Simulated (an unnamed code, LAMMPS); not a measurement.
**Glassy 68SiO2-14MgO-11ZnO-7BaO (mol %) (75 atoms): where an added charge goes**

Does an extra electron or hole in glassy 68SiO2-14MgO-11ZnO-7BaO (mol %) (75 atoms) stay spread out, or do the atoms trap it?

Main program and level: unnamed code; Kohn-Sham DFT, PBE, PAW (set soft_2), plane waves.

## Step 1: Set-up

The cell holds 75 atoms: 19 Si, 4 Mg, 3 Zn, 2 Ba and 47 O. Its edges and angles: a = 10.108 Å, b = 10.108 Å, c = 10.108 Å, α = 90.0°, β = 90.0°, γ = 90.0°. 75 atoms (19 Si, 4 Mg, 3 Zn, 2 Ba, 47 O) placed at random at 2.98 g/cm³, melted at 4000 K for 10 ps at fixed volume with the Morse and Coulomb pair potential with partial charges (Pedone, Malavasi, Menziani, Cormack and Segre, J. Phys. Chem. B 110, 11780 (2006)). Quenched from 4000 K to 300 K at 25 K/ps and fixed volume, held 5 ps, then minimised at fixed cell.

What the set-up can't give: The quench rate of 25 K/ps is orders of magnitude faster than experiment, which tends to freeze in extra defects. The network of bonds at the start is that of the classical potential that made the cell, and needn't be the one that DFT or experiment would give. The Brillouin zone is sampled at Γ only, in a cell whose shortest periodic width is 10 Å. No spin–orbit coupling is included, so levels derived from the heavy atoms are approximate.

## Step 2: Single point at the start

The forces at the start show how far the geometry lies from a minimum of this functional.

input.yaml

```yaml
crystal:
  lattice:
    - [10.1084, 0.0, 0.0]
    - [0.0, 10.1084, 0.0]
    - [0.0, 0.0, 10.1084]
  atoms:
    - { symbol: Si, position: [0.27594, 0.32888, 0.65238] }
    - { symbol: Si, position: [0.2894, 0.90481, 0.64454] }
    - { symbol: Si, position: [0.17283, 0.62327, 0.63268] }
    - { symbol: Si, position: [0.25794, 0.75394, 0.07584] }
    - { symbol: Si, position: [0.56863, 0.98989, 0.71779] }
    - { symbol: Si, position: [0.8083, 0.70997, 0.87766] }
    - { symbol: Si, position: [0.70713, 0.3077, 0.07152] }
    - { symbol: Si, position: [0.33244, 0.13024, 0.24994] }
    - { symbol: Si, position: [0.56732, 0.93806, 0.29865] }
    - { symbol: Si, position: [0.85806, 0.89485, 0.64651] }
    - { symbol: Si, position: [0.56546, 0.27267, 0.60946] }
    - { symbol: Si, position: [0.3948, 0.42751, 0.25893] }
    - { symbol: Si, position: [0.72769, 0.52366, 0.63387] }
    - { symbol: Si, position: [0.06284, 0.5745, 0.91516] }
    - { symbol: Si, position: [0.60681, 0.64055, 0.37596] }
    - { symbol: Si, position: [0.16093, 0.60061, 0.32135] }
    - { symbol: Si, position: [0.96695, 0.27849, 0.90887] }
    - { symbol: Si, position: [0.7402, 0.18426, 0.36688] }
    - { symbol: Si, position: [0.55688, 0.85523, 0.00264] }
    - { symbol: Mg, position: [0.38996, 0.27322, 0.98269] }
    - { symbol: Mg, position: [0.08533, 0.10558, 0.73216] }
    - { symbol: Mg, position: [0.08564, 0.09528, 0.46326] }
    - { symbol: Mg, position: [0.90831, 0.63018, 0.42977] }
    - { symbol: Zn, position: [0.85249, 0.57634, 0.15411] }
    - { symbol: Zn, position: [0.21869, 0.03971, 0.95774] }
    - { symbol: Zn, position: [0.94608, 0.30227, 0.56881] }
    - { symbol: Ba, position: [0.48456, 0.53444, 0.87921] }
    - { symbol: Ba, position: [0.9644, 0.02588, 0.16159] }
    - { symbol: O, position: [0.1264, 0.63424, 0.47864] }
    - { symbol: O, position: [0.74785, 0.63541, 0.30545] }
    - { symbol: O, position: [0.85432, 0.47689, 0.55372] }
    - { symbol: O, position: [0.50723, 0.52696, 0.31937] }
    - { symbol: O, position: [0.84566, 0.24913, 0.00753] }
    - { symbol: O, position: [0.19056, 0.63901, 0.98078] }
    - { symbol: O, position: [0.3324, 0.12063, 0.08925] }
    - { symbol: O, position: [0.43293, 0.01864, 0.30549] }
    - { symbol: O, position: [0.06504, 0.15533, 0.92528] }
    - { symbol: O, position: [0.556, 0.7907, 0.35461] }
    - { symbol: O, position: [0.17236, 0.88083, 0.05529] }
    - { symbol: O, position: [0.72635, 0.46283, 0.06638] }
    - { symbol: O, position: [0.38345, 0.44212, 0.10295] }
    - { symbol: O, position: [0.95093, 0.01737, 0.6276] }
    - { symbol: O, position: [0.70305, 0.93369, 0.65775] }
    - { symbol: O, position: [0.14756, 0.25037, 0.60048] }
    - { symbol: O, position: [0.63561, 0.60699, 0.53116] }
    - { symbol: O, position: [0.5829, 0.26598, 0.99353] }
    - { symbol: O, position: [0.87316, 0.83267, 0.80165] }
    - { symbol: O, position: [0.25378, 0.48693, 0.64133] }
    - { symbol: O, position: [0.23827, 0.98549, 0.77351] }
    - { symbol: O, position: [0.65395, 0.24883, 0.48076] }
    - { symbol: O, position: [0.92518, 0.64837, 0.96942] }
    - { symbol: O, position: [0.89374, 0.19202, 0.40685] }
    - { symbol: O, position: [0.41235, 0.29634, 0.57891] }
    - { symbol: O, position: [0.25554, 0.47624, 0.32385] }
    - { symbol: O, position: [0.18398, 0.12674, 0.29569] }
    - { symbol: O, position: [0.68996, 0.02968, 0.35017] }
    - { symbol: O, position: [0.20686, 0.95472, 0.52624] }
    - { symbol: O, position: [0.88344, 0.78297, 0.54388] }
    - { symbol: O, position: [0.24012, 0.70508, 0.22775] }
    - { symbol: O, position: [0.54896, 0.94197, 0.87074] }
    - { symbol: O, position: [0.30594, 0.30265, 0.8059] }
    - { symbol: O, position: [0.41389, 0.77914, 0.02863] }
    - { symbol: O, position: [0.07017, 0.60522, 0.75664] }
    - { symbol: O, position: [0.40463, 0.27165, 0.2832] }
    - { symbol: O, position: [0.62804, 0.40406, 0.67715] }
    - { symbol: O, position: [0.67763, 0.75192, 0.9609] }
    - { symbol: O, position: [0.44523, 0.93151, 0.63798] }
    - { symbol: O, position: [0.01771, 0.5819, 0.25912] }
    - { symbol: O, position: [0.92322, 0.28206, 0.75978] }
    - { symbol: O, position: [0.75788, 0.60644, 0.7668] }
    - { symbol: O, position: [0.0357, 0.42148, 0.94136] }
    - { symbol: O, position: [0.71581, 0.25134, 0.2243] }
    - { symbol: O, position: [0.57259, 0.1453, 0.69929] }
    - { symbol: O, position: [0.59873, 0.92046, 0.13782] }
    - { symbol: O, position: [0.26425, 0.74668, 0.6673] }
kpoints:
  mp_grid: { grid: [1, 1, 1] }
hamiltonian:
  xc: pbe
scf:
  occupations: { method: fixed }
output:
  forces: true
```

The run is started by

```console
$ dft run input.yaml --threads 4 --pin off --max-ram 8192MiB --backend cpu --events-out ev --progress --plain --runs-dir out
```

Numbers of over 12 decimals in the logs are rounded to 6 here.

What it wrote:

```text
[...]
Pseudopotentials: kind: paw
Pseudopotential: Si, paw, valence charge 4, recommended cutoff 420 eV (normal), Si.paw
Pseudopotential: Mg, paw, valence charge 10, recommended cutoff 420 eV (normal), Mg.paw
Pseudopotential: Zn, paw, valence charge 12, recommended cutoff 420 eV (normal), Zn.paw
Pseudopotential: Ba, paw, valence charge 10, recommended cutoff 420 eV (normal), Ba.paw
Pseudopotential: O, paw, valence charge 6, recommended cutoff 420 eV (normal), O.paw
[... 5 lines on functional and potentials left out ...]
Crystal: 75 atoms, lattice volume = 1032.874 Å³
Basis set: ecut = 420 eV, 20197 PW (Γ), exchange–correlation on 144×144×144 points (8 copies of the dense FFT grid, shifted against one another)
Bands: 302, of which v1, the nominal top of the filled ones, is band 227 counted from 1 (226 counted from 0)
Symmetry: 1 space group operations
Space group: P1 (ITA 1), of the structure as read, at distance tolerance 1.0e-4 Å
k-points: 1
[... 11 lines on functional and potentials left out ...]
Initial density: superposition of atomic densities (neutral atoms: chi_scale 0, normalization atom), corrected by the library's trained network
Initial wavefunctions: pseudopotential atomic-orbital guess
[...]
SCF iter   1: F=—  HF=-68377.390556 eV  |F-HF|=—  |Δ(HF+E_count)|=         —  Δρ=2.16e-3  dr2=8.23e-2  ethr=1.77e-3  ⟨swp⟩=5.0  Hψ=1052  notcnv=0  defer=73
preconditioner: auto → Resta (q_TF=auto, 2.379 Å⁻¹)  ε∞=3.3  [insulator: Δε(μ)=3.187 eV  Ē_g=15.446 eV  n_scr=250 (ndim 8)  ℏωp=23.6 eV  f_vac=0.150  ε∞_Penn≈3.3]
SCF iter   2: F=—  HF=-68377.382407 eV  |F-HF|=—  |Δ(HF+E_count)|=   8.15e-3  Δρ=1.14e-3  dr2=1.95e-2  ethr=1.81e-5  ⟨swp⟩=3.0  Hψ=535  notcnv=0  defer=73
SCF iter   3: F=—  HF=-68377.382086 eV  |F-HF|=—  |Δ(HF+E_count)|=   3.21e-4  Δρ=5.05e-4  dr2=5.19e-3  ethr=4.29e-6  ⟨swp⟩=3.0  Hψ=413  notcnv=0  defer=66
automatic band count: iteration 3 solves 295 bands in place of 302: the levels show a gap, and the empty bands left out lie too high to hold charge; the band table lists the bands solved (type scf.n_extra_bands for more)
SCF iter   4: F=—  HF=-68377.381525 eV  |F-HF|=—  |Δ(HF+E_count)|=   5.60e-4  Δρ=1.82e-4  dr2=4.48e-4  ethr=1.14e-6  ⟨swp⟩=2.0  Hψ=403  notcnv=0  defer=66
SCF iter   5: F=—  HF=-68377.381559 eV  |F-HF|=—  |Δ(HF+E_count)|=   3.33e-5  Δρ=1.25e-4  dr2=1.30e-4  ethr=9.86e-8  ⟨swp⟩=2.0  Hψ=459  notcnv=0  defer=66
SCF iter   6: F=—  HF=-68377.381566 eV  |F-HF|=—  |Δ(HF+E_count)|=   7.30e-6  Δρ=3.69e-5  dr2=1.30e-5  ethr=2.85e-8  ⟨swp⟩=2.0  Hψ=380  notcnv=0  defer=65
SCF iter   7: F=—  HF=-68377.382870 eV  |F-HF|=—  |Δ(HF+E_count)|=   1.30e-3  Δρ=1.70e-5  dr2=3.00e-6  ethr=2.86e-9  ⟨swp⟩=2.0  Hψ=522  notcnv=0  defer=64
SCF iter   8: F=—  HF=-68377.382872 eV  |F-HF|=—  |Δ(HF+E_count)|=   2.11e-6  Δρ=7.38e-6  dr2=5.71e-7  ethr=6.61e-10  ⟨swp⟩=2.0  Hψ=411  notcnv=0  defer=64
SCF iter   9: F=-68377.382873 eV  HF=-68377.382873 eV  |F-HF|=4.02e-8  |Δ(HF+E_count)|=   4.50e-7  Δρ=2.61e-6  dr2=6.68e-8  ethr=2.20e-11  ⟨swp⟩=3.0  Hψ=987  notcnv=0
SCF 1 converged in 9 iterations: F = -68377.382873 eV  dr2 = 6.68e-8
[...]
SCF converged after 9 iterations
Free energy (F): -68377.382873 eV
Harris-Foulkes:  -68377.382873 eV  (|F-HF|=4.02e-8)
Internal energy: -68377.382873 eV  (E = F + TS)
E sigma→0 (E₀):  -68377.382873 eV
Fermi energy:    4.311118 eV
--- Per-component energies (eV) ---
[...]
Σ components = -68377.382873   (vs F -68377.382873, Δ=0.00e0)
--- Forces (eV/Å), atoms counted from 1 ---
  atom   1  Si     0.32166009     0.34419526     1.58002731
  atom   2  Si    -0.82873743     0.53844858     0.79140012
  atom   3  Si     0.31060224    -0.20941098     0.78386297
  atom   4  Si    -0.17300849    -0.53346830     0.34800992
[...]
atom  75  O      0.92581489    -0.61281922     0.44260799
  max |Σ_I F_I| component: 1.33e-4 eV/Å
```

It took 14 s on 4 threads of Intel Xeon Platinum 8488C (Sapphire Rapids), shared host; peak memory 1.4 GiB; 29 s of CPU time.

The column dr2 measures how far the density is from self-consistency, as an energy; F and HF (Harris–Foulkes) agree once it is small.

The r.m.s. force at the start is 0.85 eV/Å.

## Step 3: Relaxation

With the cell held, the atoms are moved downhill towards a nearby minimum.

input.yaml

```yaml
crystal:
  lattice:
    - [10.1084, 0.0, 0.0]
    - [0.0, 10.1084, 0.0]
    - [0.0, 0.0, 10.1084]
  atoms:
    [... the 75 atom lines of step 2 ...]
kpoints:
  mp_grid: { grid: [1, 1, 1] }
hamiltonian:
  xc: pbe
scf:
  occupations: { method: fixed }
output:
  forces: true
relax:
  f_tol: 0.05
  max_steps: 120
```

What it wrote:

```text
[...]
Crystal: 75 atoms, lattice volume = 1032.874 Å³
Basis set: ecut = 420 eV, 20197 PW (Γ), exchange–correlation on 144×144×144 points (8 copies of the dense FFT grid, shifted against one another)
Bands: 302, of which v1, the nominal top of the filled ones, is band 227 counted from 1 (226 counted from 0)
Symmetry: 1 space group operations
[...]
k-points: 1
[...]
SCF iter   1: F=—  HF=-68377.390556 eV  |F-HF|=—  |Δ(HF+E_count)|=         —  Δρ=2.16e-3  dr2=8.23e-2  ethr=1.77e-3  ⟨swp⟩=5.0  Hψ=1052  notcnv=0  defer=73
[...]
SCF iter   6: F=-68377.382865 eV  HF=-68377.382866 eV  |F-HF|=1.07e-6  |Δ(HF+E_count)|=   1.18e-5  Δρ=3.70e-5  dr2=1.30e-5  ethr=1.38e-8  ⟨swp⟩=3.0  Hψ=949  notcnv=0
SCF 1 converged in 6 iterations: F = -68377.382865 eV  dr2 = 1.30e-5
[...]
relax step   1: F+E_penalty+E_count = -68377.38286493 eV  Δ(F+E_penalty+E_count) = +0.000e0 eV  max|allowed force component| = 2.689e0 eV/Å  Δτ_max = 0.0000 Å  (6 SCF iters, dr2 threshold 6.25e-5 eV, accepted)
[... from here on, the SCF cycles and remarks between the steps are left out ...]
relax step   2: F+E_penalty+E_count = -68379.16829197 eV  Δ(F+E_penalty+E_count) = -1.785e0 eV  max|allowed force component| = 1.571e0 eV/Å  Δτ_max = 0.1950 Å  (6 SCF iters, dr2 threshold 1.00e-4 eV, accepted)
relax step   3: F+E_penalty+E_count = -68380.44121262 eV  Δ(F+E_penalty+E_count) = -1.273e0 eV  max|allowed force component| = 8.375e-1 eV/Å  Δτ_max = 0.1978 Å  (7 SCF iters, dr2 threshold 1.00e-4 eV, accepted)
relax step   4: F+E_penalty+E_count = -68380.68225377 eV  Δ(F+E_penalty+E_count) = -2.410e-1 eV  max|allowed force component| = 1.095e0 eV/Å  Δτ_max = 0.2000 Å  (8 SCF iters, dr2 threshold 1.00e-4 eV, accepted)
relax step   5: F+E_penalty+E_count = -68380.89407260 eV  Δ(F+E_penalty+E_count) = -2.118e-1 eV  max|allowed force component| = 4.878e-1 eV/Å  Δτ_max = 0.2000 Å  (7 SCF iters, dr2 threshold 1.00e-4 eV, accepted)
relax step   6: F+E_penalty+E_count = -68380.96093987 eV  Δ(F+E_penalty+E_count) = -6.687e-2 eV  max|allowed force component| = 2.329e-1 eV/Å  Δτ_max = 0.1423 Å  (6 SCF iters, dr2 threshold 4.72e-5 eV, accepted)
relax step   7: F+E_penalty+E_count = -68380.97314906 eV  Δ(F+E_penalty+E_count) = -1.221e-2 eV  max|allowed force component| = 1.206e-1 eV/Å  Δτ_max = 0.0289 Å  (5 SCF iters, dr2 threshold 1.08e-5 eV, accepted)
relax step   8: F+E_penalty+E_count = -68380.95672743 eV  Δ(F+E_penalty+E_count) = +1.642e-2 eV  max|allowed force component| = 4.117e-1 eV/Å  Δτ_max = 0.1065 Å  (7 SCF iters, dr2 threshold 3.31e-6 eV, rejected (line search))
relax step   9: F+E_penalty+E_count = -68380.98777525 eV  Δ(F+E_penalty+E_count) = -1.463e-2 eV  max|allowed force component| = 8.170e-2 eV/Å  Δτ_max = 0.0520 Å  (9 SCF iters, accepted)
relax step  10: F+E_penalty+E_count = -68380.98488070 eV  Δ(F+E_penalty+E_count) = +2.895e-3 eV  max|allowed force component| = 1.523e-1 eV/Å  Δτ_max = 0.0510 Å  (9 SCF iters, rejected (line search))
relax step  11: F+E_penalty+E_count = -68380.99268889 eV  Δ(F+E_penalty+E_count) = -4.914e-3 eV  max|allowed force component| = 5.086e-2 eV/Å  Δτ_max = 0.0255 Å  (8 SCF iters, accepted)
relax step  12: F+E_penalty+E_count = -68380.99184071 eV  Δ(F+E_penalty+E_count) = +8.482e-4 eV  max|allowed force component| = 1.239e-1 eV/Å  Δτ_max = 0.0302 Å  (8 SCF iters, rejected (line search))
relax step  13: F+E_penalty+E_count = -68380.99419274 eV  Δ(F+E_penalty+E_count) = -1.504e-3 eV  max|allowed force component| = 3.017e-2 eV/Å  Δτ_max = 0.0148 Å  (8 SCF iters, accepted)
SCF converged after 8 iterations
Free energy (F): -68380.994193 eV
[...]
Internal energy: -68380.994193 eV  (E = F + TS)
E sigma→0 (E₀):  -68380.994193 eV
Fermi energy:    4.114856 eV
[...]
--- Forces (eV/Å), atoms counted from 1 ---
  atom   1  Si    -0.00117178    -0.00009611    -0.00536796
  atom   2  Si     0.00271887     0.00090419     0.00265627
  atom   3  Si    -0.00903950    -0.00004883     0.00125604
  atom   4  Si    -0.00923255     0.01400386     0.00753432
  atom   5  Si     0.00653875     0.00977024     0.00510729
  atom   6  Si    -0.00354677     0.00712926     0.00452574
  atom   7  Si    -0.00431677     0.01725386    -0.00186652
  atom   8  Si    -0.03017406    -0.00351057    -0.00639619
  atom   9  Si    -0.01283976    -0.00718540    -0.00069974
  atom  10  Si     0.00334227     0.00508040    -0.00018268
  atom  11  Si    -0.00491753     0.00320017     0.00134626
  atom  12  Si     0.00039756    -0.00252947     0.00026406
  atom  13  Si     0.00153134     0.00958309     0.00405505
  atom  14  Si     0.00180968     0.00446100     0.00031466
[...]
atom  74  O      0.00292937     0.00600720     0.00112902
  atom  75  O      0.00751009    -0.00361386    -0.00213692
  max |Σ_I F_I| component: 2.51e-5 eV/Å
--- Relaxed structure (13 steps of the walk, 10 accepted, 0 SCFs on fresh bases) ---
  F+E_penalty+E_count = -68380.99419274 eV   max|allowed force component| = 3.017e-2 eV/Å
  atoms:
    - { symbol: Si, position: [0.281970, 0.322181, 0.662923] }
    - { symbol: Si, position: [0.280856, 0.904470, 0.643163] }
    - { symbol: Si, position: [0.186467, 0.618409, 0.632363] }
    - { symbol: Si, position: [0.252234, 0.752984, 0.077206] }
[...]
- { symbol: O, position: [0.279424, 0.741440, 0.674337] }
```

The job ended after 82 s (4 threads; peak memory 1.4 GiB; 4.7 min of CPU time).

The relaxation converged after 13 steps, 3.61 eV below its start, with a largest force component of 0.030 eV/Å.

[end of part 1 of 4]

[Logs are printed without paths, hosts, clocks, repeated set-up lines and the standing remarks that a program may print on its own settings, such as how far it seeks lower states.]

[Hosts, paths, dates, database ids (printed as entryN), source tags and the programs' standing remarks are cut or masked in the printed files.]
